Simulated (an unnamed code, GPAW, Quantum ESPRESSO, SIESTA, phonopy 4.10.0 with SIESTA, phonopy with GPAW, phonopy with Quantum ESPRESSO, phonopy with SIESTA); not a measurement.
# Nb (Im-3m): bases and programs for finite displacements, part 2 of 2

How far do programs and bases agree on the phonons of Nb (Im-3m)?

Quantum ESPRESSO 7.5; DFT LDA, plane waves, GBRV ultrasoft pseudopotentials (first level; the others are named where they enter).

So far, highest frequency (cm⁻¹): step 5 (force constants by phonopy, Quantum ESPRESSO LDA (own cell)) 228; step 8 (from forces to phonons, GPAW LDA (own cell)) 226.

## Step 12: From forces to phonons, SIESTA LDA DZP (own cell)

The input, phonons.py:

```python
import numpy as np
import phonopy

ph = phonopy.load('phonopy_disp.yaml', produce_fc=False, is_nac=False)
f = np.load('forces.npy')
ph.forces = f - f.mean(axis=1, keepdims=True)
ph.produce_force_constants()
ph.symmetrize_force_constants()
ph.run_mesh([2, 2, 2], is_gamma_center=True)
for q, w, x in zip(ph.mesh.qpoints, ph.mesh.weights, ph.mesh.frequencies):
    print('q', np.round(q, 4), 'weight', w, 'THz', np.round(x, 3))
ph.run_mesh([15, 15, 15], is_gamma_center=True)
ph.run_thermal_properties(temperatures=[100, 300], cutoff_frequency=0.05)
for t, F, S, C in zip(*ph.thermal_properties.thermal_properties):
    print(f'T {t:.0f} K  F {F:.3f} kJ/mol  S {S:.3f} J/K/mol  Cv {C:.3f} J/K/mol')
```

Launch:

```sh
> python phonons.py
```

Worked out from the results:

| Item | Value |
| --- | --- |
| lowest mode on the q mesh (acoustic ones at the zone centre apart) | 151.0 cm⁻¹ |

Frequencies (cm⁻¹) at each irreducible wavevector; negative means imaginary. Frequencies by wavevector:

```
q (fractions)  star  mode 1  mode 2  mode 3
        0 0 0     1       0       0       0
     -0.5 0 0     6     151   176.6   214.8
-0.5 -0.5 0.5     1   236.1   236.1   236.1
```

Phonopy, no LO-TO term. The phonon branches at the labelled points (cm⁻¹):

```
    point  branch 1  branch 2  branch 3
        Γ         0         0         0
  halfway       172       172       181
        H       236       236       236
  halfway       198       208       226
        N       151       177       215
  halfway       107       125       152
        Γ         0         0         0
  halfway       134       134       174
        P       190       190       190
  halfway       183       214       214
        H       236       236       236
jump to P       190       190       190
  halfway       164       184       209
        N       151       177       215
```

The highest mode goes from 228 cm⁻¹ in the first level to 236 cm⁻¹, in a cell 0.4 % larger.

## Step 13: Side by side: Quantum ESPRESSO LDA GBRV ultrasoft 40 (own cell) and SIESTA LDA DZP (own cell)

Modes are paired by rank here, not by symmetry.

Worked out from the results:

```yaml
root_mean_square_difference: 9.35 cm⁻¹
largest_difference: 17.33 cm⁻¹
root_mean_square_difference_on_the_path: 8.5 cm⁻¹
largest_difference_on_the_path: 17.4 cm⁻¹
```

Mode numbers are those of the first run; the acoustic modes at Γ are left out. Frequencies side by side, by row:

```
q (reciprocal lattice)  mode  Quantum ESPRESSO LDA GBRV ultrasoft 40 (own cell) (cm⁻¹)  SIESTA LDA DZP (own cell) (cm⁻¹)
              -0.5 0 0     1                                                     149.5                               151
              -0.5 0 0     2                                                     172.1                             176.6
              -0.5 0 0     3                                                     197.4                             214.8
         -0.5 -0.5 0.5     1                                                     227.9                             236.1
         -0.5 -0.5 0.5     2                                                     227.9                             236.1
         -0.5 -0.5 0.5     3                                                     227.9                             236.1
```

Lines: Quantum ESPRESSO LDA GBRV ultrasoft 40 (own cell). The phonon branches at the labelled points (cm⁻¹):

```
  point  branch 1  branch 2  branch 3
      Γ         0         0         0
halfway       167       167       170
      H       228       228       228
halfway       193       202       213
      N       150       172       197
halfway       106       122       140
      Γ         0         0         0
halfway       131       131       161
      P       180       180       180
halfway       180       203       203
      H       228       228       228
      P       180       180       180
halfway       160       176       194
      N       150       172       197
```

The same for SIESTA LDA DZP (own cell):

```
point  branch 1  branch 2  branch 3
    Γ         0         0         0
    H       236       236       236
    N       151       177       215
    Γ         0         0         0
    P       190       190       190
    H       236       236       236
    P       190       190       190
    N       151       177       215
```

Differences on the mesh leave out the acoustic modes at Γ and count each listed wavevector once.

The largest difference on the solved modes is 17.3 cm⁻¹, 7.6 % of the first level's highest frequency, between 197 and 215 cm⁻¹ as paired by rank.

## Step 14: The ladder

Results are set side by side.

No LO-TO term in any row. Ladder, by row:

```
                                            level  volume (Å³/atom)  highest (cm⁻¹)  mean of the real modes (cm⁻¹)  deepest imaginary point, path included (cm⁻¹; 0: none)  zero-point energy (eV/cell)  supercell
Quantum ESPRESSO LDA GBRV ultrasoft 40 (own cell)             17.13           227.9                          167.7                                                       0                      0.03119      2x2x2
                          GPAW LDA 600 (own cell)             17.05             226                          166.5                                                       0                      0.03096      2x2x2
                        SIESTA LDA DZP (own cell)             17.21           236.1                          175.2                                                       0                      0.03258      2x2x2
```

The highest mode spans 226.0 to 236.1 cm⁻¹ over the rows.

## Step 15: Outcome

```yaml
space_group_after_relaxation: Im-3m
lowest_mode_on_the_q_mesh_acoustic_ones_at_the_zone_centre_apart_first_level: 149.5 cm⁻¹
highest_frequency_quantum_espresso_lda_gbrv_ultrasoft_40_own_cell: 227.9 cm⁻¹
highest_frequency_gpaw_lda_600_own_cell: 226 cm⁻¹
highest_frequency_siesta_lda_dzp_own_cell: 236.1 cm⁻¹
```

What this shows: Each in its own relaxed cell, GPAW LDA 600 misses Quantum ESPRESSO LDA GBRV ultrasoft 40 by 0.75 %, and SIESTA LDA DZP, the farthest, misses it by 4.1 % of its highest frequency (root mean square). With Quantum ESPRESSO LDA, Nb is stable on the wavevectors solved, and its spectrum reaches 228 cm⁻¹. GPAW LDA 600 (own cell) and SIESTA LDA DZP (own cell) stand 4.8 % apart by the same measure. Where modes are paired by rank, a crossing of modes can hide larger changes than these shares show. These are harmonic frequencies at zero temperature: anharmonic shifts and linewidths and thermal expansion are left out. In a metal the frequencies hang on the k mesh and the smearing, most of all near Kohn anomalies. The unnamed code's run uses PAW files made for PBE under another functional. The q mesh stands for a supercell only 5.6 Å across, so branches between the solved wavevectors are rough. The electrons are smeared by 0.1 eV in the forces, which acts like an electron temperature; in a metal or semimetal, modes can move by several per cent with it and with the k mesh.

Simulated data, not a measurement (program: phonopy 4.10.0 with SIESTA).

Wall times in the study that this comes from, which may hold more runs than are used here (LDA, Nb), on shared hosts:

| program | run | atoms | k-mesh | cutoff | basis | supercell | hardware | wall time |
| --- | --- | --- | --- | --- | --- | --- | --- | --- |
| unnamed code | SCF | 1 | 8×8×8 | 420 eV | – | – | 4 threads of AMD EPYC 9R14 (Zen 4) | 0.3 s |

[Host names and launcher messages were left out of these logs when they were recorded.]

[Logs are printed without paths, hosts, clocks, repeated set-up lines and the standing remarks that a program may print on its own settings, such as how far it seeks lower states.]

[Hosts, paths, dates, database ids (printed as entryN), source tags and the programs' standing remarks are cut or masked in the printed files.]
